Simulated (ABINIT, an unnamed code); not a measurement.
# Aluminum (Fm-3m): electron-phonon coupling, part 5 of 6

How strong is the electron-phonon coupling in Aluminum (Fm-3m)?

ABINIT 10.8.3; DFT PBE, scalar-relativistic, plane waves, PseudoDojo norm-conserving pseudopotentials.

So far, electron-phonon coupling constant: step 10 (coupling on the Fermi surface) 0.441. Also logarithmic mean frequency weighted by the coupling (K): step 10 318. The relaxed cell has a = 4.039 Å (conventional setting).

## (11) Coupling on the Fermi surface

The same sum with Gaussians of 0.14 eV shows how far λ hangs on the way of summing.

eph.abi reads:

```
# electron-phonon driver
optdriver 7
eph_task 1
getwfk_filepath "nscfo_WFK"
getddb_filepath "all_DDB"
getdvdb_filepath "all_DVDB"
ddb_ngqpt 4 4 4
eph_intmeth 1
eph_fsmear 0.005
eph_fsewin 0.15
symdynmat 0
dipdip 0
dipquad 0
quadquad 0
ph_ngqpt 12 12 12
ph_nqshift 1
ph_qshift 0.0 0.0 0.0
ph_intmeth 1
ph_smear 3.0 meV
ph_ndivsm 8
ph_nqpath 3
ph_qpath 
    0.0 0.0 0.0
    0.5 0.0 0.5
    0.625 0.25 0.625
prtphdos 0

# basis, mesh and filling
ecut 16.0
ngkpt 24 24 24
nshiftk 1
shiftk 0.0 0.0 0.0
istwfk *1
occopt 7
tsmear 0.01
nband 6
nstep 100
diemac 1000000.0
prtebands 0
prtgsr 0

# cell and atoms
acell 5.396704028 5.396704028 5.396704028
rprim 
    0.0 0.7071067812 0.7071067812
    0.7071067812 0.0 0.7071067812
    0.7071067812 0.7071067812 0.0
ntypat 1
znucl 13
natom 1
typat 1
xred 
    0.0 0.0 0.0
pp_dirpath "./pseudo"
pseudos "Al.upf"
```

The run is started by

```
OMP_NUM_THREADS=1 mpirun -n 2 abinit eph.abi > eph.log
```

eph.abo, the main output file:

```text
[banners, grids, parts of the stress and lines that vanish by symmetry left out]
- input  file    -> eph.abi
- output file    -> eph.abo
- root for input  files -> ephi
- root for output files -> epho

 Symmetries : space group Fm -3 m (#225); Bravais cF (face-center cubic)
================================================================================
 Values of the parameters that define the memory need of the present run
     intxc =       0    ionmov =       0      iscf =       7    lmnmax =       6
     lnmax =       6     mgfft =      20  mpssoang =       3    mqgrid =    3001
     natom =       1  nloc_mem =       1    nspden =       1   nspinor =       1
    nsppol =       1      nsym =      48    n1xccc =    2501    ntypat =       1
    occopt =       7   xclevel =       2
-    mband =           6        mffmem =           1         mkmem =         207
       mpw =         348          nfft =        8000          nkpt =         413
================================================================================
================================================================================

--------------------------------------------------------------------------------
------------- Echo of variables that govern the present computation ------------
--------------------------------------------------------------------------------
-
- outvars: echo of selected default values
-   iomode0 =  0 , fftalg0 =312 , wfoptalg0 =  0
-
- outvars: echo of global parameters not present in the input file
-  max_nthreads =    1
-
 -outvars: echo values of preprocessed input variables --------
            acell      5.3967040280E+00  5.3967040280E+00  5.3967040280E+00 Bohr
              amu      2.69815390E+01
        ddb_ngqpt        4    4    4
           dipdip           0
          dipquad           0
             ecut      1.60000000E+01 Hartree
       eph_fsewin      1.50000000E-01 Hartree
       eph_fsmear      5.00000000E-03 Hartree
      eph_intmeth           1
-          fftalg         312
           istwfk        1    0    0    0    0    0    0    0    0    0
                         0    0    1    0    0    0    0    0    0    0
                         0    0    0    0    0    0    0    0    0    0
                         0    0    0    0    0    0    0    0    0    0
                         0    0    0    0    0    0    0    0    0    0
                       outvar_i_n : Printing only first  50 k-points.
              ixc     -101130
              kpt      0.00000000E+00  0.00000000E+00  0.00000000E+00
                       4.16666667E-02  0.00000000E+00  0.00000000E+00
                       8.33333333E-02  0.00000000E+00  0.00000000E+00
                       1.25000000E-01  0.00000000E+00  0.00000000E+00
                       [...]
                       outvar_i_n : Printing only first  50 k-points.
         kptrlatt       24    0    0      0   24    0      0    0   24
          kptrlen      1.29520897E+02
P           mkmem         207
            natom           1
            nband           6
            ngfft          20      20      20
             nkpt         413
            nstep         100
             nsym          48
           ntypat           1
              occ      2.000000  1.000000  0.000000  0.000000  0.000000  0.000000
                       2.000000  1.000000  0.000000  0.000000  0.000000  0.000000
                       2.000000  1.000000  0.000000  0.000000  0.000000  0.000000
                       2.000000  1.000000  0.000000  0.000000  0.000000  0.000000
                       [...]
                       prtocc : prtvol=0, do not print more k-points.
           occopt           7
        optdriver           7
       ph_intmeth        1
        ph_ndivsm           8
         ph_ngqpt       12   12   12
        ph_nqpath           3
         ph_smear      1.10247967E-04 Hartree
        prtebands           0
           prtgsr           0
         prtphdos           0
         quadquad           0
            rprim      0.0000000000E+00  7.0710678120E-01  7.0710678120E-01
                       7.0710678120E-01  0.0000000000E+00  7.0710678120E-01
                       7.0710678120E-01  7.0710678120E-01  0.0000000000E+00
          spgroup         225
        symdynmat        0
           symrel      1  0  0   0  1  0   0  0  1      -1  0  0   0 -1  0   0  0 -1
                       0 -1  1   0 -1  0   1 -1  0       0  1 -1   0  1  0  -1  1  0
                      -1  0  0  -1  0  1  -1  1  0       1  0  0   1  0 -1   1 -1  0
                       0  1 -1   1  0 -1   0  0 -1       0 -1  1  -1  0  1   0  0  1
                       [...]
            typat      1
              wtk        0.00007    0.00058    0.00058    0.00058    0.00058    0.00058
                         0.00058    0.00058    0.00058    0.00058    0.00058    0.00058
                         0.00029    0.00043    0.00174    0.00174    0.00174    0.00174
                         0.00174    0.00174    0.00174    0.00174    0.00174    0.00174
                       [...]
                       outvars : Printing only first  50 k-points.
            znucl       13.00000

================================================================================

 chkinp: Checking input parameters for consistency.

================================================================================
== DATASET  1 ==================================================================
-   mpi_nproc: 2, omp_nthreads: 1 (-1 if OMP is not activated)

--- !DatasetInfo
iteration_state: {dtset: 1, }
dimensions: {natom: 1, nkpt: 413, mband: 6, nsppol: 1, nspinor: 1, nspden: 1, mpw: 348, }
cutoff_energies: {ecut:  16.0, pawecutdg:  -1.0, }
electrons: {nelect:   3.00000000E+00, charge:   0.00000000E+00, occopt:   7.00000000E+00, tsmear:   1.00000000E-02, }
meta: {optdriver: 7, eph_task: 1, }
...

 mkfilename: getwfk from: nscfo_WFK

 mkfilename: getddb from: all_DDB

 mkfilename: getdvdb from: all_DVDB

- Reading GS states from WFK file: nscfo_WFK
- Reading DDB from file: all_DDB
- Reading DVDB from file: all_DVDB

  ==== Info on the Cryst% object ====
 Real(R)+Recip(G) space primitive vectors, cartesian coordinates (Bohr,Bohr^-1):
 R(1)=  0.0000000  3.8160460  3.8160460  G(1)= -0.1310257  0.1310257  0.1310257
 R(2)=  3.8160460  0.0000000  3.8160460  G(2)=  0.1310257 -0.1310257  0.1310257
 R(3)=  3.8160460  3.8160460  0.0000000  G(3)=  0.1310257  0.1310257 -0.1310257
 Unit cell volume ucvol=  1.1114011E+02 bohr^3
 Angles (23,13,12)=  6.00000000E+01  6.00000000E+01  6.00000000E+01 degrees
 Time-reversal symmetry is present
 Reduced atomic positions [iatom, xred, symbol]:
    1)    0.0000000  0.0000000  0.0000000  Al

 DDB file with 8 blocks has been read.
- Cannot find dielectric tensor and Born effective charges in DDB file: all_DDB
 Values initialized with zeros.
- Cannot find quadrupole tensor in DDB file: all_DDB
 Values initialized with zeros.
       Homogeneous q point set in the B.Z.
 Grid q points  :       64
  1)   0.00000000E+00  0.00000000E+00  0.00000000E+00
  2)   2.50000000E-01  0.00000000E+00  0.00000000E+00
  3)   5.00000000E-01  0.00000000E+00  0.00000000E+00
  4)  -2.50000000E-01  0.00000000E+00  0.00000000E+00
  5)   0.00000000E+00  2.50000000E-01  0.00000000E+00
  6)   2.50000000E-01  2.50000000E-01  0.00000000E+00
  7)   5.00000000E-01  2.50000000E-01  0.00000000E+00
  8)  -2.50000000E-01  2.50000000E-01  0.00000000E+00
  9)   0.00000000E+00  5.00000000E-01  0.00000000E+00
 10)   2.50000000E-01  5.00000000E-01  0.00000000E+00
 11)   5.00000000E-01  5.00000000E-01  0.00000000E+00
 12)  -2.50000000E-01  5.00000000E-01  0.00000000E+00
 13)   0.00000000E+00 -2.50000000E-01  0.00000000E+00
 14)   2.50000000E-01 -2.50000000E-01  0.00000000E+00
[...]
58)   2.50000000E-01  5.00000000E-01 -2.50000000E-01
 59)   5.00000000E-01  5.00000000E-01 -2.50000000E-01
 60)  -2.50000000E-01  5.00000000E-01 -2.50000000E-01
 61)   0.00000000E+00 -2.50000000E-01 -2.50000000E-01
 62)   2.50000000E-01 -2.50000000E-01 -2.50000000E-01
 63)   5.00000000E-01 -2.50000000E-01 -2.50000000E-01
 64)  -2.50000000E-01 -2.50000000E-01 -2.50000000E-01

 The interatomic forces have been obtained

--- Pseudopotential description ------------------------------------------------
- pspini: atom type   1  psp file is ./pseudo/Al.upf

   1.22442163E+01                                ecore*ucvol(ha*bohr**3)
--------------------------------------------------------------------------------

 Linear tetrahedron method.
 Mesh step:  10.0 (meV) with npts: 3301
 From emin:  -4.6 to emax:  28.4 (eV)
 Number of k-points in the IBZ: 413
 Fermi level:   6.97865592E+00 (eV)
 Total electron DOS at Fermi level in states/eV:   3.83059265E-01
 Total number of electrons at eF:    3.0

- Writing electron DOS to file: epho_EDOS

 ==== Fermi surface info ====
 FS integration done with gaussian method and broadening:  0.1 (meV)
 Total number of k-points in the full mesh: 13824
 For spin: 1
    Number of BZ k-points close to the Fermi surface: 11835 [ 85.6 %]
    Maximum number of bands crossing the Fermi level: 4
    min band: 1
    Max band: 4

 q-point =    0.000000E+00    0.000000E+00    0.000000E+00
 Mode number    Frequency (Ha)  Linewidth (Ha)  Lambda(q,n)
    1        0.000000E+00    0.000000E+00    0.000000E+00
    2        0.000000E+00    0.000000E+00    0.000000E+00
    3        0.000000E+00    0.000000E+00    0.000000E+00

 q-point =    2.500000E-01    0.000000E+00    0.000000E+00
 Mode number    Frequency (Ha)  Linewidth (Ha)  Lambda(q,n)
    1        5.059908E-04    4.761061E-07    5.678740E-02
    2        5.059908E-04    4.761061E-07    5.678739E-02
    3        1.034600E-03    1.344652E-05    3.836176E-01

 q-point =    5.000000E-01    0.000000E+00    0.000000E+00
 Mode number    Frequency (Ha)  Linewidth (Ha)  Lambda(q,n)
    1        6.384903E-04    2.852090E-06    2.136428E-01
    2        6.384903E-04    2.852090E-06    2.136427E-01
    3        1.422939E-03    1.243783E-05    1.875883E-01

 q-point =    2.500000E-01    2.500000E-01    0.000000E+00
 Mode number    Frequency (Ha)  Linewidth (Ha)  Lambda(q,n)
    1        6.272657E-04    2.159609E-06    1.676122E-01
    2        6.272657E-04    2.159609E-06    1.676122E-01
    3        1.024603E-03    8.923031E-06    2.595580E-01

 q-point =    5.000000E-01    2.500000E-01    0.000000E+00
 Mode number    Frequency (Ha)  Linewidth (Ha)  Lambda(q,n)
    1        7.872025E-04    2.792599E-06    1.376161E-01
    2        1.012744E-03    5.944855E-06    1.770010E-01
[...]
q-point =   -2.500000E-01    2.500000E-01    0.000000E+00
 Mode number    Frequency (Ha)  Linewidth (Ha)  Lambda(q,n)
[...]
3        1.265460E-03    1.386256E-05    2.643505E-01

 q-point =    5.000000E-01    5.000000E-01    0.000000E+00
 Mode number    Frequency (Ha)  Linewidth (Ha)  Lambda(q,n)
    1        8.934523E-04    1.120761E-05    4.287497E-01
    2        8.934523E-04    1.120761E-05    4.287497E-01
    3        1.510845E-03    2.020743E-05    2.703366E-01

 q-point =   -2.500000E-01    5.000000E-01    2.500000E-01
 Mode number    Frequency (Ha)  Linewidth (Ha)  Lambda(q,n)
    1        9.816264E-04    4.474375E-06    1.417991E-01
    2        1.222645E-03    1.122077E-05    2.292217E-01
    3        1.222645E-03    1.122078E-05    2.292219E-01

 lambda=   0.5783

== END DATASET(S) ==============================================================
================================================================================

 -outvars: echo values of variables after computation
            acell      5.3967040280E+00  5.3967040280E+00  5.3967040280E+00 Bohr
           etotal      0.0000000000E+00
            fcart      0.0000000000E+00  0.0000000000E+00  0.0000000000E+00
           strten      0.0000000000E+00  0.0000000000E+00  0.0000000000E+00
================================================================================
```

Numbers from this step:

```
electron-phonon coupling constant                   : 0.5783
logarithmic mean frequency weighted by the coupling : 320.7 K
```

Couplings of single modes at the solved wavevectors; frequencies and widths converted from Hartree. Mode couplings:

| q (fractions) | mode | frequency (cm⁻¹) | lambda | linewidth (GHz) |
| --- | --- | --- | --- | --- |
| 0.25 0 0 | 1 | 111.1 | 0.0568 | 3.13 |
| 0.25 0 0 | 2 | 111.1 | 0.0568 | 3.13 |
| 0.25 0 0 | 3 | 227.1 | 0.3836 | 88.47 |
| 0.5 0 0 | 1 | 140.1 | 0.2136 | 18.77 |
| 0.5 0 0 | 2 | 140.1 | 0.2136 | 18.77 |
| 0.5 0 0 | 3 | 312.3 | 0.1876 | 81.84 |
| 0.25 0.25 0 | 1 | 137.7 | 0.1676 | 14.21 |
| 0.25 0.25 0 | 2 | 137.7 | 0.1676 | 14.21 |
| 0.25 0.25 0 | 3 | 224.9 | 0.2596 | 58.71 |
| 0.5 0.25 0 | 1 | 172.8 | 0.1376 | 18.37 |
| 0.5 0.25 0 | 2 | 222.3 | 0.177 | 39.12 |
| 0.5 0.25 0 | 3 | 295.3 | 0.297 | 115.9 |
| -0.25 0.25 0 | 1 | 154.4 | 0.0314 | 3.35 |
| -0.25 0.25 0 | 2 | 209.1 | 0.1491 | 29.15 |
| -0.25 0.25 0 | 3 | 277.7 | 0.2644 | 91.21 |
| 0.5 0.5 0 | 1 | 196.1 | 0.4287 | 73.74 |
| 0.5 0.5 0 | 2 | 196.1 | 0.4287 | 73.74 |
| 0.5 0.5 0 | 3 | 331.6 | 0.2703 | 133 |
| -0.25 0.5 0.25 | 1 | 215.4 | 0.1418 | 29.44 |
| -0.25 0.5 0.25 | 2 | 268.3 | 0.2292 | 73.83 |
| -0.25 0.5 0.25 | 3 | 268.3 | 0.2292 | 73.83 |

ω_log is not in the output file: it is worked out here from the mode couplings with the weights of the stars. The run also writes an interpolated α²F; it is smeared by 3 meV, which distorts soft spectra, and is not used here.

λ sums to 0.58 on the q mesh, where the acoustic modes at Γ count as zero, against 0.44 by tetrahedra; the strongest single coupling, 0.43, is that of mode 1 at q = (0.5 0.5 0).

## (12) Coupling on the Fermi surface

The same sum with Gaussians of 0.27 eV shows how far λ hangs on the way of summing.

Changes to eph.abi since step 11:

```diff
@@ -8,3 +8,3 @@
 eph_intmeth 1
-eph_fsmear 0.005
+eph_fsmear 0.01
 eph_fsewin 0.15
```

eph.abo, the main output file:

```text
[banners, grids, parts of the stress and lines that vanish by symmetry left out]
- input  file    -> eph.abi
- output file    -> eph.abo
- root for input  files -> ephi
[...]
Symmetries : space group Fm -3 m (#225); Bravais cF (face-center cubic)
[...]
mpw =         348          nfft =        8000          nkpt =         413
[...]
== DATASET  1 ==================================================================
[...]
cutoff_energies: {ecut:  16.0, pawecutdg:  -1.0, }
[...]
Total number of k-points in the full mesh: 13824
[...]
lambda=   0.4541
[...]
fcart      0.0000000000E+00  0.0000000000E+00  0.0000000000E+00
           strten      0.0000000000E+00  0.0000000000E+00  0.0000000000E+00
================================================================================

[key lines of the parts left out:]
Fermi level:   6.97865592E+00 (eV)
```

Numbers from this step:

* electron-phonon coupling constant: 0.4541
* logarithmic mean frequency weighted by the coupling: 318.6 K

Couplings of single modes at the solved wavevectors; frequencies and widths converted from Hartree. Mode couplings:

| q (fractions) | mode | frequency (cm⁻¹) | lambda | linewidth (GHz) |
| --- | --- | --- | --- | --- |
| 0.25 0 0 | 1 | 111.1 | 0.0642 | 3.54 |
| 0.25 0 0 | 2 | 111.1 | 0.0642 | 3.54 |
| 0.25 0 0 | 3 | 227.1 | 0.2513 | 57.96 |
| 0.5 0 0 | 1 | 140.1 | 0.1404 | 12.34 |
| 0.5 0 0 | 2 | 140.1 | 0.1404 | 12.34 |
| 0.5 0 0 | 3 | 312.3 | 0.2015 | 87.92 |
| 0.25 0.25 0 | 1 | 137.7 | 0.1587 | 13.46 |
| 0.25 0.25 0 | 2 | 137.7 | 0.1587 | 13.46 |
| 0.25 0.25 0 | 3 | 224.9 | 0.2119 | 47.93 |
| 0.5 0.25 0 | 1 | 172.8 | 0.1246 | 16.64 |
| 0.5 0.25 0 | 2 | 222.3 | 0.1135 | 25.09 |
| 0.5 0.25 0 | 3 | 295.3 | 0.2421 | 94.43 |
| -0.25 0.25 0 | 1 | 154.4 | 0.0314 | 3.35 |
| -0.25 0.25 0 | 2 | 209.1 | 0.1483 | 29 |
| -0.25 0.25 0 | 3 | 277.7 | 0.2144 | 73.96 |
| 0.5 0.5 0 | 1 | 196.1 | 0.2013 | 34.62 |
| 0.5 0.5 0 | 2 | 196.1 | 0.2013 | 34.62 |
| 0.5 0.5 0 | 3 | 331.6 | 0.1674 | 82.31 |
| -0.25 0.5 0.25 | 1 | 215.4 | 0.0976 | 20.26 |
| -0.25 0.5 0.25 | 2 | 268.3 | 0.1973 | 63.54 |
| -0.25 0.5 0.25 | 3 | 268.3 | 0.1973 | 63.54 |

ω_log is not in the output file: it is worked out here from the mode couplings with the weights of the stars. The run also writes an interpolated α²F; it is smeared by 3 meV, which distorts soft spectra, and is not used here.

λ sums to 0.45 on the q mesh, where the acoustic modes at Γ count as zero, against 0.44 by tetrahedra; the strongest single coupling, 0.25, is that of mode 3 at q = (0.25 0 0).

## (13) The ways of summing compared

On a dense enough mesh, tetrahedra and narrow Gaussians give the same coupling.

λ by way of summing:

| Fermi-surface sums | lambda (q mesh) | ω_log (K) |
| --- | --- | --- |
| tetrahedra | 0.4406 | 318.2 |
| Gaussian 0.005 Ha | 0.5783 | 320.7 |
| Gaussian 0.01 Ha | 0.4541 | 318.6 |

An estimate of Tc was made after this but is left out: it hangs exponentially on λ, which these sums or this cell don't settle.

On the q mesh λ spans 0.44 to 0.58, so the value hangs on the way of summing and is not settled.

[end of part 5 of 6]

[Host names and launcher messages were left out of these logs when they were recorded.]

[Logs are printed without paths, hosts, clocks, repeated set-up lines and the standing remarks that a program may print on its own settings, such as how far it seeks lower states.]

[Hosts, paths, dates, database ids (printed as entryN), source tags and the programs' standing remarks are cut or masked in the printed files.]
